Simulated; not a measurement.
**EuBi2BrO4: parallel and opposed starts**

Aim: find out whether EuBi2BrO4 carries moments, and which collinear order costs least.

Main program and level: unnamed code; LDA with U = 3.6 eV on Eu f; plane-wave spin-polarised DFT, collinear, default PAW files, self-consistent single point.

**1. Starting point**

The structure is tetragonal, space group P4/mmm (No. 123). Conventional cell: a = 3.901 Å, b = 3.901 Å, c = 9.179 Å, α = 90.00°, β = 90.00°, γ = 90.00°. Eu has 8 O at 2.40 Å nearest. Bi has 4 O at 2.25 Å and 4 Br at 3.45 Å nearest. Nearest to Br lie 8 Bi at 3.45 Å. Nearest to O lie 2 Bi at 2.25 Å and 2 Eu at 2.40 Å. Farther neighbours and most contacts between anions are not listed.

**2. Order 1, typed as ferro +**

The density is converged from the given moments; the state reached depends on that start.

All moments start parallel, the simplest order.

File input.yaml:

```yaml
crystal:
  lattice:
    - [3.9012, 0.0, 0.0]
    - [0.0, 3.9012, 0.0]
    - [0.0, 0.0, 9.179]
  atoms:
    - { symbol: Eu, position: [0.0, 0.0, 0.0], spin: 7.0 }
    - { symbol: Bi, position: [0.5, 0.5, 0.7257] }
    - { symbol: Bi, position: [0.5, 0.5, 0.2743] }
    - { symbol: Br, position: [0.0, 0.0, 0.5] }
    - { symbol: O, position: [0.5, 0.0, 0.847] }
    - { symbol: O, position: [0.0, 0.5, 0.847] }
    - { symbol: O, position: [0.5, 0.0, 0.153] }
    - { symbol: O, position: [0.0, 0.5, 0.153] }
magnetization:
  spin_polarized: true
kpoints:
  mp_grid: { grid: [8, 8, 4] }
hamiltonian:
  xc: lda
  hubbard:
    sites: [{ species: Eu, l: f, u_eff: 3.6 }]
    projectors: ortho-atomic
scf:
  occupations: { method: fermi_dirac, width: 0.1 }
  lower_state_search: "off"
checkpoint:
  write: ground.run
  compress: false
  write_wavefunctions: false
  write_every: 100000
output:
  write_density: true
  write_potential: true
  elf: true
  volumetric_format: npy
```

On the command line:

```sh
dft run input.yaml --threads 4 --pin off --max-ram 8192MiB --backend cpu --events-out ev --progress --plain --runs-dir out
```

Numbers of over 12 decimals in the logs are rounded to 6 here.

What it wrote:

```text
Engine: dft, aarch64-unknown-linux-gnu
Pseudopotentials: kind: paw
Pseudopotential: Eu, paw, valence charge 17, recommended cutoff 420 eV (normal), Eu.paw
Pseudopotential: Bi, paw, valence charge 15, recommended cutoff 420 eV (normal), Bi.paw
Pseudopotential: Br, paw, valence charge 7, recommended cutoff 420 eV (normal), Br.paw
Pseudopotential: O, paw, valence charge 6, recommended cutoff 420 eV (normal), O.paw
Functional definition: SPW92
  exchange = slater_x
  correlation = pw_c
Crystal: 8 atoms, lattice volume = 139.699 Å³
Basis set: ecut = 420 eV, 2719 PW (Γ)
Bands: 51, of which v1, the nominal top of the filled ones, is band 39 counted from 1 (38 counted from 0)
Symmetry: 16 space group operations
Space group: P4/mmm (ITA 123), of the structure as read, at distance tolerance 5.2e-5 Å
Magnetic group: BNS 123.339 (UNI 999), of the structure as read, at distance tolerance 5.2e-5 Å
k-points: 45 of 256
Non-local potential: Eu, projectors of the file, l = 0: 3, l = 1: 2, l = 2: 2, l = 3: 3
Non-local potential: Bi, projectors of the file, l = 0: 2, l = 1: 2, l = 2: 2, l = 3: 2
Non-local potential: Br, projectors of the file, l = 0: 2, l = 1: 2, l = 2: 2
Non-local potential: O, projectors of the file, l = 0: 2, l = 1: 2, l = 2: 1
PAW form: soft (Blöchl's): semilocal exchange-correlation on the pseudo side does not see the compensation charge
PAW frozen core: Eu, regenerated for the run's functional, and the local potential with it (the file was generated under x = pbe(κ = 0.804, μ = 0.219515), c = pbe(β = 0.066725))
PAW frozen core: Bi, regenerated for the run's functional, and the local potential with it (the file was generated under x = pbe(κ = 0.804, μ = 0.219515), c = pbe(β = 0.066725))
PAW frozen core: Br, regenerated for the run's functional, and the local potential with it (the file was generated under x = pbe(κ = 0.804, μ = 0.219515), c = pbe(β = 0.066725))
PAW frozen core: O, regenerated for the run's functional, and the local potential with it (the file was generated under x = pbe(κ = 0.804, μ = 0.219515), c = pbe(β = 0.066725))
PAW one-centre angular grid: Eu, 590 points (default); XC on 64 Gauss nodes
PAW one-centre angular grid: Bi, 590 points (default); XC on 64 Gauss nodes
PAW one-centre angular grid: Br, 110 points (default); XC on 64 Gauss nodes
PAW one-centre angular grid: O, 110 points (default); XC on 64 Gauss nodes
Initial density: superposition of atomic densities (chi_scale 0.1, normalization cell, long waves kept whole (reshape's long-wave potential 2.12 eV rms))
Starting moments: Σ|m| = 7 μB on 1 of 8 sites
Initial wavefunctions: pseudopotential atomic-orbital guess
Functional: x = slater, c = lda
SCF iter   1: F=—  HF=-37659.097878 eV  |F-HF|=—  |Δ(HF+E_count)|=         —  Δρ=1.37e-1 (↑1.23e-1 ↓1.37e-1)  dr2=1.40e2  dr2_m=3.71e0  M=3.745 μB ∫|m|=4.046 μB  β_m=0.30  ethr=3.10e-3  ⟨swp⟩=10.4  Hψ=22840  notcnv=0
preconditioner: auto → Kerker (q_TF=auto, 2.476 Å⁻¹)  [metal: Δε(μ)=0.001 eV  Ē_g=16.926 eV  σ=0.100 eV  W_gap=0.00  n_scr=38 (ndim 8)  ℏωp=27.4 eV  f_vac=0.000  D(μ)=16.90/eV (n_scr^D=228)]
spin=Collinear: Kerker preconditioning applied to the charge; magnetization (m = ρ↑ − ρ↓) channel mixes plain (no charge-response kernel on spin).
SCF iter   2: F=—  HF=-37664.414651 eV  |F-HF|=—  |Δ(HF+E_count)|=    5.32e0  Δρ=2.25e-1 (↑2.25e-1 ↓5.41e-2)  dr2=5.03e1  dr2_m=2.14e1  M=6.432 μB ∫|m|=6.437 μB  β_m=1.00  ethr=3.10e-3  ⟨swp⟩=5.1  Hψ=12459  notcnv=0  defer=100
SCF iter   3: F=—  HF=-37656.379647 eV  |F-HF|=—  |Δ(HF+E_count)|=    8.04e0  Δρ=7.31e-2 (↑7.31e-2 ↓4.87e-2)  dr2=6.18e0  dr2_m=4.31e0  M=6.003 μB ∫|m|=6.663 μB  β_m=1.00  ethr=3.10e-3  ⟨swp⟩=3.9  Hψ=11171  notcnv=0  defer=173
SCF iter   4: F=—  HF=-37654.294873 eV  |F-HF|=—  |Δ(HF+E_count)|=    2.08e0  Δρ=3.00e-2 (↑3.00e-2 ↓1.03e-2)  dr2=6.33e0  dr2_m=1.86e-1  M=5.882 μB ∫|m|=6.175 μB  β_m=0.30  ethr=3.10e-3  ⟨swp⟩=3.5  Hψ=10131  notcnv=0  defer=429
SCF iter   5: F=—  HF=-37655.733028 eV  |F-HF|=—  |Δ(HF+E_count)|=    1.44e0  Δρ=2.78e-2 (↑2.78e-2 ↓1.06e-2)  dr2=3.56e0  dr2_m=1.25e-1  M=5.914 μB ∫|m|=6.181 μB  β_m=0.30  ethr=3.10e-3  ⟨swp⟩=4.3  Hψ=9279  notcnv=0  defer=374
Mixer restart at iter 5: flushing history
spin-set hold released at iteration 5 (site moments contracting): the magnetisation degrees of freedom join the quasi-Newton model from the next iteration; the mixer history was flushed
SCF iter   6: F=—  HF=-37655.983430 eV  |F-HF|=—  |Δ(HF+E_count)|=   2.50e-1  Δρ=7.26e-3 (↑5.40e-3 ↓7.26e-3)  dr2=1.23e0  dr2_m=9.27e-3  M=6.000 μB ∫|m|=6.350 μB  β_m=0.43  ethr=3.10e-3  ⟨swp⟩=3.7  Hψ=8652  notcnv=0  defer=344
SCF iter   7: F=—  HF=-37656.471256 eV  |F-HF|=—  |Δ(HF+E_count)|=   4.88e-1  Δρ=5.21e-3 (↑5.21e-3 ↓4.22e-3)  dr2=8.91e-1  dr2_m=3.63e-3  M=6.000 μB ∫|m|=6.298 μB  β_m=0.58  ethr=1.57e-3  ⟨swp⟩=2.3  Hψ=4939  notcnv=0  defer=340
SCF iter   8: F=—  HF=-37656.557335 eV  |F-HF|=—  |Δ(HF+E_count)|=   8.61e-2  Δρ=4.60e-3 (↑4.60e-3 ↓2.44e-3)  dr2=4.98e-1  dr2_m=6.98e-3  M=6.000 μB ∫|m|=6.248 μB  β_m=0.74  ethr=1.14e-3  ⟨swp⟩=2.9  Hψ=5651  notcnv=0  defer=361
SCF iter   9: F=—  HF=-37656.504759 eV  |F-HF|=—  |Δ(HF+E_count)|=   5.26e-2  Δρ=3.50e-3 (↑3.50e-3 ↓2.41e-3)  dr2=2.04e-1  dr2_m=1.70e-3  M=6.000 μB ∫|m|=6.246 μB  β_m=0.76  ethr=6.39e-4  ⟨swp⟩=2.7  Hψ=5831  notcnv=0  defer=386
SCF iter  10: F=—  HF=-37656.466765 eV  |F-HF|=—  |Δ(HF+E_count)|=   3.80e-2  Δρ=2.99e-3 (↑2.99e-3 ↓1.09e-3)  dr2=4.18e-2  dr2_m=1.99e-3  M=6.001 μB ∫|m|=6.301 μB  β_m=0.87  ethr=2.62e-4  ⟨swp⟩=4.0  Hψ=9059  notcnv=0  defer=285
SCF iter  11: F=—  HF=-37656.460412 eV  |F-HF|=—  |Δ(HF+E_count)|=   6.35e-3  Δρ=9.58e-4 (↑9.58e-4 ↓3.74e-4)  dr2=2.96e-3  dr2_m=2.99e-4  M=6.001 μB ∫|m|=6.315 μB  β_m=0.94  ethr=5.36e-5  ⟨swp⟩=2.5  Hψ=7000  notcnv=0  defer=272
SCF iter  12: F=—  HF=-37656.459638 eV  |F-HF|=—  |Δ(HF+E_count)|=   7.74e-4  Δρ=2.73e-4 (↑2.73e-4 ↓1.37e-4)  dr2=2.70e-4  dr2_m=1.61e-5  M=6.001 μB ∫|m|=6.306 μB  β_m=0.97  ethr=3.79e-6  ⟨swp⟩=2.5  Hψ=8304  notcnv=0  defer=266
SCF iter  13: F=—  HF=-37656.459661 eV  |F-HF|=—  |Δ(HF+E_count)|=   2.29e-5  Δρ=8.74e-5 (↑8.74e-5 ↓4.33e-5)  dr2=4.63e-5  dr2_m=2.24e-6  M=6.001 μB ∫|m|=6.300 μB  β_m=0.98  ethr=3.46e-7  ⟨swp⟩=2.0  Hψ=7937  notcnv=0  defer=266
SCF iter  14: F=—  HF=-37656.459649 eV  |F-HF|=—  |Δ(HF+E_count)|=   1.18e-5  Δρ=4.01e-5 (↑4.01e-5 ↓1.97e-5)  dr2=7.71e-6  dr2_m=3.23e-7  M=6.001 μB ∫|m|=6.302 μB  β_m=0.99  ethr=5.93e-8  ⟨swp⟩=2.3  Hψ=6561  notcnv=0  defer=268
SCF iter  15: F=—  HF=-37656.459648 eV  |F-HF|=—  |Δ(HF+E_count)|=   1.18e-6  Δρ=1.14e-5 (↑1.14e-5 ↓8.03e-6)  dr2=1.19e-6  dr2_m=2.29e-8  M=6.001 μB ∫|m|=6.302 μB  β_m=1.00  ethr=9.88e-9  ⟨swp⟩=2.1  Hψ=6398  notcnv=0  defer=268
SCF iter  16: F=—  HF=-37656.459648 eV  |F-HF|=—  |Δ(HF+E_count)|=   2.73e-7  Δρ=3.49e-6 (↑3.49e-6 ↓3.24e-6)  dr2=1.35e-7  dr2_m=2.60e-10  M=6.001 μB ∫|m|=6.302 μB  β_m=0.99  ethr=1.53e-9  ⟨swp⟩=2.0  Hψ=7728  notcnv=0  defer=268
SCF iter  17: F=-37656.459648 eV  HF=-37656.459648 eV  |F-HF|=1.09e-8  |Δ(HF+E_count)|=   4.18e-8  Δρ=1.83e-6 (↑1.83e-6 ↓1.07e-6)  dr2=2.03e-8  dr2_m=4.68e-10  M=6.001 μB ∫|m|=6.302 μB  ethr=1.28e-10  ⟨swp⟩=12.3  Hψ=18771  notcnv=0
SCF 1 converged in 17 iterations: F = -37656.459648 eV  dr2 = 2.03e-8
  greatest PAW one-centre occupation: 1.000 electrons in one spin orbital (limit 2), on the Eu atom at site 0 (counted from 0), in its partial waves of l = 0
SCF converged after 17 iterations
Magnetization: 6.0011 μB (42.0005 up, 35.9995 down)
Absolute magnetization: 6.3021 μB (∫|ρ↑−ρ↓|, with the PAW one-centre terms)
Spin contamination: 0.0567 ħ² per cell (⟨S²⟩ above its minimum at these occupations)
Per-site moments (μB) at R_I (Å): [(5.959757, 0.991472), (0.000513009, 0.926476), (0.000513009, 0.926476), (-0.00359668, 1.423073), (-0.034015, 0.926476), (-0.034015, 0.926476), (-0.034015, 0.926476), (-0.034015, 0.926476)]
Free energy (F): -37656.459648 eV
Harris-Foulkes:  -37656.459648 eV  (|F-HF|=1.09e-8)
Internal energy: -37656.456675 eV  (E = F + TS)
E sigma→0 (E₀):  -37656.458161 eV
Entropy (-TS):   -0.002973 eV (-0.372 meV/atom)
Fermi energy:    9.330948 eV
--- Per-component energies (eV) ---
  E_band       = -201.638939
  E_kinetic    = 1804.113221
  E_local      = -7835.946902  (includes V_loc(G=0)·N_el)
  E_nonlocal   = 1846.199266
  E_hartree    = 2957.937230
  E_xc         = -1039.012302
  E_vxc        = -983.571021  (∫ρ·V_xc dr)
  E_hubbard    = 0.404314  (on-site DFT+U / exact-exchange correction)
  E_vhub       = -10.429746  (the Hubbard potential's part of the band-sum identity)
  E_paw        = -29623.330589  (= ΣΔE_a)
  E_vpaw       = -937.887716  (= ΣTr[D̂ρ^β])
  E_aug_tail   = 0.008894  (compensation charges beyond the density's cutoff)
  E_ewald      = -5768.549123
  E_core_change = 1.719316  (= ΣΔE_core)
  E_smearing   = -0.002973  (= −TS)
  E_closure    = -0.000000  (closes the sum)
  Σ components = -37656.459648   (vs F -37656.459648, Δ=0.00e0)
--- Band table (eV; the first three rows and the last of 90) ---
  k-point 0 ↑: bands = [... 35 lower, 7.6189, 7.6888, 7.6888, 7.7533, 8.5887, 8.5887, 8.7402, 9.9785, ... 8 higher]
  k-point 1 ↑: bands = [... 35 lower, 7.5524, 7.7376, 7.7376, 7.7495, 8.5863, 8.5863, 8.6249, 9.9773, ... 8 higher]
  k-point 2 ↑: bands = [... 35 lower, 7.5081, 7.7462, 7.7634, 7.7634, 8.5208, 8.5836, 8.5836, 9.9762, ... 8 higher]
  k-point 44 ↓: bands = [... 35 lower, 8.5239, 12.3535, 12.3535, 13.5518, 13.9618, 13.9618, 13.9828, 14.0141, ... 8 higher]
Occupation matrices written to <dir>
```

Run time: 24 s. Hardware: 4 threads of Arm Neoverse V1, shared host; peak memory 0.9 GiB; 89 s of CPU time.

In the SCF lines HF is the Harris–Foulkes energy and dr2 the Hartree energy of the density residual, in eV; the loop may stop once dr2 is under the threshold and the program's other checks hold. Hψ counts applications of the Hamiltonian.

Site moment by atom:

```csv
atom,site moment (μB)
Eu1,5.96
Bi2,0.00
Bi3,0.00
Br4,0.00
O5,-0.03
O6,-0.03
O7,-0.03
O8,-0.03
```

The run ends ferromagnetic, with moments up to 5.96 μB.

Spin density in the ac plane at fractional y = 0.000, with atoms of Eu and Br and O within 0.2 Å of it.

Ten even steps from '0' (0 e/Å³) to '9' (14 e/Å³), each cell a mean:
```
63000000000014
10000000000000
00000000000000
00000000000000
00000000000000
00000000000000
00000000000000
00000000000000
00000000000000
00000000000000
00000000000000
00000000000000
00000000000000
00000000000000
00000000000000
00000000000000
00000000000000
00000000000000
00000000000000
00000000000000
00000000000000
00000000000000
31000000000002
95100000000027
```
Columns run along a (3.9 Å), rows up along c (9.2 Å). Atoms in or near the plane, at fractional coordinates: Eu at (0.00, 0.00), Br at (0.00, 0.50), O at (0.50, 0.85), O at (0.50, 0.15).

Valence density in the ac plane at fractional y = 0.000, with atoms of Eu and Br and O within 0.2 Å of it. It is the smooth field of the valence electrons, not physical close to the nuclei.

Ten steps, logarithmic in the rise over the least value, from '0' (0 e/Å³) to '9' (13 e/Å³), each cell a mean:
```
98742122123579
76533344432356
33223677753223
11124688863111
00013577642100
00001344321000
00000111110000
00000000000000
22110000000112
44321000001234
44432100012444
13442100013443
34442100013444
44431000012344
33211000001223
11100000000011
00000011000000
00001223211000
00012456532100
00124688753100
22124688753212
55333466543345
87642233323468
99753111113689
```
Columns run along a (3.9 Å), rows up along c (9.2 Å). Atoms in or near the plane, at fractional coordinates: Eu at (0.00, 0.00), Br at (0.00, 0.50), O at (0.50, 0.85), O at (0.50, 0.15).

ELF in the ac plane at fractional y = 0.000, with atoms of Eu and Br and O within 0.2 Å of it. It is the smooth field of the valence electrons, not physical close to the nuclei.

Ten even steps from '_' (0.01) to '@' (0.87), each cell a mean:
```
--**%%**::..::--::..--##%%**
%%%%**--::**%%@@%%++::==##%%
++==::::**@@%%##@@@@++..::==
____..==%%@@**==##@@##--____
____..==##@@%%%%%%@@##--____
______::==**##%%##**==..____
________..::------::________
----..________________..::--
%%%%**==..__________::++##%%
@@@@@@%%++::______--**%%@@@@
==**@@@@%%==..__..**%%@@%%++
__..##@@@@++..__::##@@@@++__
__--%%@@%%++..__::**@@@@##::
%%@@@@@@##--____..==%%@@@@@@
@@@@%%**--..______..==##%%@@
**++==::____________..::==++
....______........________..
______..::==++**++==::______
____..--**%%%%%%%%%%++::____
____..++%%@@##++%%@@##--____
::....--%%@@##++%%@@##::....
####==::==%%@@@@@@##--::++##
##%%%%++..--****++::::**%%%%
__==@@##::____..____==%%%%--
```
Columns run along a (3.9 Å), rows up along c (9.2 Å). Atoms in or near the plane, at fractional coordinates: Eu at (0.00, 0.00), Br at (0.00, 0.50), O at (0.50, 0.85), O at (0.50, 0.15).

(Part 1 of 2 ends here.)

[Logs and program files are shortened in this print: banners, set-up blocks, solver, clock and traceback lines can be left out without a mark of their own.]

[Logs are printed without paths, hosts, clocks, repeated set-up lines and the standing remarks that a program may print on its own settings, such as how far it seeks lower states.]

[Hosts, paths, dates, database ids (printed as entryN), source tags and the programs' standing remarks are cut or masked in the printed files.]

[Where a cell is said to come from a database of computed structures, the database is the Materials Project.]
